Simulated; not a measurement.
# From PBEsol to G0W0: GaS (layers cut from the bulk crystal)

Wanted: the fundamental gap of GaS (layers cut from the bulk crystal) with a many-body correction, and what it costs.

Method: PBEsol, then G0W0 on it, plane waves, PAW.

Report form: the programs' logs are mostly left out.

### 1. Starting point

The cell holds 4 atoms: 2 S and 2 Ga. Its edges and angles: a = 3.604 Å, b = 3.604 Å, c = 36.300 Å, α = 90.0°, β = 90.0°, γ = 120.0°. It derives from GaS. Vacuum lies along c.

Coordinates:

```cif
data_structure
_symmetry_space_group_name_H-M 'P 1'
_symmetry_Int_Tables_number 1
_cell_length_a 3.6036
_cell_length_b 3.6036
_cell_length_c 36.3000
_cell_angle_alpha 90.000
_cell_angle_beta 90.000
_cell_angle_gamma 120.000
_cell_volume 408.25
loop_
_atom_site_label
_atom_site_type_symbol
_atom_site_fract_x
_atom_site_fract_y
_atom_site_fract_z
_atom_site_occupancy
S1 S 0.76195 0.23805 0.43709 1
Ga2 Ga 0.09528 0.90472 0.46644 1
Ga3 Ga 0.09528 0.90472 0.53356 1
S4 S 0.42862 0.57138 0.56291 1
```

The start is a generated structure, not a measured one. At the settings of the band run the largest force is still 0.05 eV/Å. The Coulomb interaction is cut off across the vacuum.

### 2. Relaxation

A relaxation at this level of theory: leftover forces would pass straight into the levels.

This step: DFT, PBEsol-D3(BJ), plane waves, PAW; PAW set soft_1.

Contents of input.yaml:

```yaml
crystal:
  lattice:
    - [3.6036486935, 0.0, 0.0]
    - [-1.8018243468, 3.120851315, 0.0]
    - [0.0, 0.0, 36.3]
  atoms:
    - { symbol: S, position: [0.76194846, 0.23805154, 0.4370882053] }
    - { symbol: Ga, position: [0.0952818, 0.9047182, 0.4664421526] }
    - { symbol: Ga, position: [0.0952818, 0.9047182, 0.5335578474] }
    - { symbol: S, position: [0.42861513, 0.57138487, 0.5629117947] }
  periodic: [true, true, false]
kpoints:
  mp_grid: { grid: [6, 6, 1] }
hamiltonian:
  xc: pbesol
  dispersion: d3bj
  pseudopotentials: { kind: paw, paw: { folder: soft_1 }, xc_functional: pbe }
scf:
  occupations: { method: fermi_dirac, width: 0.02 }
relax:
  f_tol: 0.01
  max_steps: 100
  cell: {}
```

Run with:

```bash
> dft run input.yaml --threads 4 --pin off --max-ram 17510MiB --backend cpu --events-out ev --progress --plain --runs-dir out
```

It took 6.1 s on 4 threads of Arm Neoverse V2, shared host; peak memory 0.66 GiB.

Step by step:

```csv
step,energy less that of the first step (eV),largest force component (eV/Å),volume (Å³)
1,0.0000,0.0925,408.25
2,-0.0162,0.0874,399.67
3,-0.0177,0.1070,394.83
4,-0.0190,0.0039,395.74
5*,-0.0185,0.0039,395.74
```

Relaxation steps marked * repeat the geometry before them on a plane-wave basis chosen anew for their cell, so energy and pressure can jump there.

Forces are held to the 12 operations that the run works with; a distortion that breaks them can't arise in this run.

```csv
cell as run,before,after,change
a (Å),3.604,3.548,-1.5 %
b (Å),3.604,3.548,-1.5 %
```

The atoms that moved most (Å, along periodic axes as changes of fractional coordinates times the final cell, across vacuum about the mean position):

```csv
atom,dx,dy,dz,length
S1,0.000,0.000,-0.018,0.018
S4,0.000,0.000,0.018,0.018
Ga2,0.000,0.000,0.008,0.008
Ga3,0.000,0.000,-0.008,0.008
```

Final coordinates:

```xyz
4
Lattice="3.5480 0.0000 0.0000 -1.7740 3.0727 0.0000 0.0000 0.0000 36.3000" Properties=species:S:1:pos:R:3
S     2.2811    0.7315   15.8481
Ga   -1.2669    2.7799   16.9400
Ga   -1.2669    2.7799   19.3600
S     0.5071    1.7557   20.4519
```

### 3. Bands along the symmetry lines

The cheap functional maps the bands first; the places of the edges decide which points the dearer methods must see.

This step: DFT, PBEsol, plane waves, PAW; PAW set soft_1.

The cell differs from the one that the last finished run ended in (c 36.300 → 32.400 Å).

Contents of input.yaml:

```yaml
crystal:
  lattice:
    - [3.5480362344, 0.0, 0.0]
    - [-1.7740181172, 3.0726895126, 0.0]
    - [0.0, 0.0, 32.4]
  atoms:
    - { symbol: S, position: [0.7619484642, 0.2380515358, 0.4289534017] }
    - { symbol: Ga, position: [0.0952817975, 0.9047182025, 0.4626543761] }
    - { symbol: Ga, position: [0.0952817975, 0.9047182025, 0.5373456239] }
    - { symbol: S, position: [0.4286151308, 0.5713848692, 0.5710465983] }
  periodic: [true, true, false]
kpoints:
  mp_grid: { grid: [6, 6, 1] }
  band_path:
    path:
      - [0, 0, 0]
      - [0.5, 0, 0]
      - [0.3333333333333, 0.3333333333333, 0]
      - [0, 0, 0]
    npoints: 10
hamiltonian:
  xc: pbesol
  pseudopotentials: { kind: paw, paw: { folder: soft_1 }, xc_functional: pbe }
scf:
  occupations: { method: fermi_dirac, width: 0.02 }
  n_extra_bands: 5
output:
  eigenvalues: true
  forces: true
  stress: true
  write_density: true
  write_potential: true
  elf: true
  volumetric_format: npy
```

The job ended after 3.1 s (4 threads; peak memory 0.62 GiB; 12 s of CPU time).

This step gave:

```yaml
filled_bands: 19
gap: 2.672 eV
valence_top_at: k = (0.100, 0.100, 0.000)
conduction_bottom_at: M
least_direct_gap: 2.822 eV
cell_height: 32.4 Å
thickness_between_outer_atoms: 4.604 Å
ionisation_potential_top_face: 6.263 eV
electron_affinity_top_face: 3.591 eV
```

The gap is indirect, with the least direct gap 0.15 eV higher.

Electronic bands along the path, in eV, zero at the top of the highest nominally filled band:

```csv
point,band 16,band 17,band 18,band 19,band 20,band 21,band 22,band 23
Γ,-0.75,-0.68,-0.68,-0.12,2.70,3.81,5.46,5.46
halfway,-2.45,-1.54,-1.36,-0.09,3.18,3.97,4.55,6.08
M,-2.57,-2.14,-1.91,-0.94,2.67,2.86,3.49,6.00
halfway,-3.26,-2.33,-2.14,-1.01,2.97,3.78,4.28,5.44
K,-4.11,-1.93,-1.93,-1.41,3.42,3.42,4.02,7.49
halfway,-2.34,-2.15,-2.11,-0.12,3.80,4.14,4.90,5.97
Γ,-0.75,-0.68,-0.68,-0.12,2.70,3.81,5.46,5.46
```

Electrostatic potential energy in the ca plane at fractional y = 0.905, with atoms of Ga within 0.2 Å of it. With pseudopotentials it is smooth inside the atoms' cores, unlike the true potential.

Ten even steps from '0' (-15 eV) to '9' (9 eV), each cell a mean:
```
66666666666666666655410430230142034556666666
66666666666666666554432112443111234556666666
66666666666666666554323444554443333456666666
66666666666666666553223445555544323456666666
66666666666666666554333344554433333456666666
66666666666666666555431002443100234556666666
66666666666666666655411650130364034556666666
66666666666666666655307995011999214556666666
66666666666666666655306994021899114556666666
```
Columns run along c (16.0 Å, from fractional 0.20 to 0.69 of the cell; values clipped at the 3rd and 97th percentile), rows up along a (3.5 Å). Atoms in or near the plane, at fractional coordinates: Ga at (0.46, 0.10), Ga at (0.54, 0.10).

ELF in the ca plane at fractional y = 0.905, with atoms of Ga within 0.2 Å of it. It is the smooth field of the valence electrons, not physical close to the nuclei.

Ten even steps from '0' (0.00) to '9' (0.74), each cell a mean:
```
00000000000000000012333224785322333100000000
00000000000000001356775334564334677532000000
00000000000000013689998532111247999874200000
00000000000000014799998631000247999985210000
00000000000000013579998532222246899864200000
00000000000000001245664334675334576431000000
00000000000000000012332123785212332100000000
00000000000000000001221002684000221000000000
00000000000000000001221002684100221000000000
```
Columns run along c (16.0 Å, from fractional 0.20 to 0.69 of the cell), rows up along a (3.5 Å). Atoms in or near the plane, at fractional coordinates: Ga at (0.46, 0.10), Ga at (0.54, 0.10).

### 4. G0W0 on the 6×6×1 mesh

G0W0 replaces the xc potential by the self-energy, built once from these orbitals. Only a window of levels is corrected, while the sums run over the empty bands that the input names. This step takes PAW set soft_1 files.

This step: G0W0 on PBEsol, plane waves, PAW; PAW set soft_1.

input.yaml, the sections that differ from step 3:

```yaml
kpoints:
  mp_grid: { grid: [6, 6, 1] }
scf:
  occupations: { method: fixed }
  convergence: { dr2_threshold: 1.0e-10 }
gw:
  n_empty_bands: 283
  ecut_chi: 50.0
  qp_bands: [v2, c2]
  qp_kpoints: band_edges
  screening: { model: contour_deformation }
# crystal, hamiltonian: as in step 3
# output: removed
```

Wall time 69 s (4 threads); peak memory 1.8 GiB.

This step gave:

```yaml
bands_summed: 302
plane_waves_in_the_screening_matrix: 265
q_points_in_the_mesh: 36
g0w0_gap_on_the_mesh: 4.033 eV
k_of_the_valence_top: 0, 0.1667, 0
k_of_the_conduction_bottom: 0, -0.5, 0
starting_gap_on_the_mesh: 2.679 eV
z_at_the_valence_top: 0.7668
z_at_the_conduction_bottom: 0.7889
least_direct_g0w0_gap_on_the_computed_points: 4.571 eV
```

The gap on the mesh goes from 2.68 eV to 4.03 eV, a correction of +1.35 eV. Between the two edge states, bare exchange in place of the xc potential would open the gap by 6.20 eV, and correlation takes back 4.84 eV.

Limits: finite bands, cutoff and mesh; coarse mesh for a sheet; no spin-orbit coupling. v1 is the top filled band, c1 the lowest empty one. Levels before and after the correction, in eV, zero at the valence-band top of each column:

```csv
,conduction bottom,valence top
Kohn-Sham,2.68,0.00
G0W0,4.03,0.00
```

```csv
,level,occupation,energy (eV)
Kohn-Sham,(0 0.167 0) v2,2,-1.034
Kohn-Sham,(0 0.167 0) v1,2,0.000
Kohn-Sham,(0 0.167 0) c1,0,3.557
Kohn-Sham,(0 0.167 0) c2,0,4.334
Kohn-Sham,(0 -0.5 0) v2,2,-1.901
Kohn-Sham,(0 -0.5 0) v1,2,-0.928
Kohn-Sham,(0 -0.5 0) c1,0,2.679
Kohn-Sham,(0 -0.5 0) c2,0,2.867
G0W0,(0 0.167 0) v2,2,-0.979
G0W0,(0 0.167 0) v1,2,0.000
G0W0,(0 0.167 0) c1,0,5.302
G0W0,(0 0.167 0) c2,0,6.096
G0W0,(0 -0.5 0) v2,2,-1.906
G0W0,(0 -0.5 0) v1,2,-0.936
G0W0,(0 -0.5 0) c1,0,4.033
G0W0,(0 -0.5 0) c2,0,4.597
```

The parts of the quasiparticle energy at the two band edges (eV; QP = start + Σx + Σc − Vxc):

```csv
run,edge,start,Σx,Σc,Vxc,Z,QP
G0W0,valence top,-6.27,-16.68,1.71,-14.37,0.77,-6.88
G0W0,conduction bottom,-3.59,-8.49,-3.14,-12.37,0.79,-2.85
```

The mesh misses an edge: the PBEsol gap is 2.68 eV on it and 2.67 eV over path and its own mesh together. Taking the shift of +1.35 eV as rigid gives 4.03 eV for the zone.

### 5. Spin-orbit coupling

The many-body steps leave out spin-orbit coupling, so its effect is taken from a two-component run, with twice the bands.

This step: DFT, PBEsol with spin-orbit coupling, plane waves, PAW; PAW set soft_1.

Contents of input.yaml:

```yaml
crystal:
  lattice:
    - [3.5480362344, 0.0, 0.0]
    - [-1.7740181172, 3.0726895126, 0.0]
    - [0.0, 0.0, 32.4]
  atoms:
    - { symbol: S, position: [0.7619484642, 0.2380515358, 0.4289534017] }
    - { symbol: Ga, position: [0.0952817975, 0.9047182025, 0.4626543761] }
    - { symbol: Ga, position: [0.0952817975, 0.9047182025, 0.5373456239] }
    - { symbol: S, position: [0.4286151308, 0.5713848692, 0.5710465983] }
  periodic: [true, true, false]
kpoints:
  mp_grid: { grid: [6, 6, 1] }
  band_path:
    path:
      - [0.0, 0.0, 0.0]
      - [0.5, 0.0, 0.0]
      - [0.3333333333, 0.3333333333, 0.0]
      - [0.1, 0.1, 0.0]
    npoints: 1
hamiltonian:
  xc: pbesol
  pseudopotentials: { kind: paw_fr, paw: { folder: soft_1 }, xc_functional: pbe }
scf:
  occupations: { method: fixed }
  n_extra_bands: 10
magnetization:
  noncollinear: true
  spin_orbit: true
output:
  eigenvalues: true
  forces: true
  stress: true
  write_density: true
  write_potential: true
  elf: true
  volumetric_format: npy
```

Run time: 13 s. Hardware: 4 threads; peak memory 1.3 GiB; 51 s of CPU time.

This step gave:

- gap: 2.671 eV
- valence top at: k = (0.100, 0.100, 0.000)
- conduction bottom at: M
- least direct gap: 2.819 eV
- cell height: 32.4 Å
- thickness between outer atoms: 4.604 Å
- ionisation potential (top face): 6.262 eV
- electron affinity (top face): 3.591 eV

The gap is that of PBEsol.

With spin-orbit coupling the PBEsol gap goes from 2.672 eV to 2.671 eV, a change of −0.001 eV, read at the same corners and edge points and on the mesh. Added to the G0W0 gap, 4.026 eV (4.033 eV on the mesh, less 0.007 eV for edges off it), it gives 4.025 eV.

### 6. Summary of results

```yaml
pbesol_gap: 2.67 eV, indirect
g0w0_gap_on_the_mesh: 4.03 eV, from k = (0.000, 0.167, 0.000) to k = (0.000, -0.500, 0.000)
g0w0_gap_over_the_zone_rigid_shift: 4.03 eV
with_the_spin_orbit_change: 4.03 eV
gw_settings: 6×6×1 mesh, 283 empty bands, screening to 50 eV, PAW set soft_1 files
known_limits: not at the basis limit; coarse mesh for a sheet
```

The correction moves the gap on the mesh from 2.68 eV to 4.03 eV (+1.35 eV): the valence edge shifts by −0.61 eV and the conduction edge by +0.74 eV on the run's own scale; in a sheet such absolute shifts are far from their band limit. Z is 0.77 and 0.79 at the edges, as usual for well-defined quasiparticles. The GW step took 69 s, about 22 times the 3.1 s of the PBEsol step. The run is at finite bands, cutoff and mesh; with a second rung (137 bands and 28 eV gave 3.97 eV, 302 bands and 50 eV 4.03 eV), a line in one over the bands estimates the limit at 4.09 eV on this mesh. The mesh in the plane is coarse for a sheet; gap and any exciton binding can still move on denser ones.

[Paths, hosts, dates, memory and timing lines, banners, echoed tables and standing remarks are left out of the program output.]

[Logs are printed without paths, hosts, clocks, repeated set-up lines and the standing remarks that a program may print on its own settings, such as how far it seeks lower states.]

[Runs of the session that timed out or met a known fault of the program may be left out.]

[Cells called generated may have been cut or substituted from an entry of the Crystallography Open Database or the Materials Project.]

[Hosts, paths, dates, database ids (printed as entryN), source tags and the programs' standing remarks are cut or masked in the printed files.]
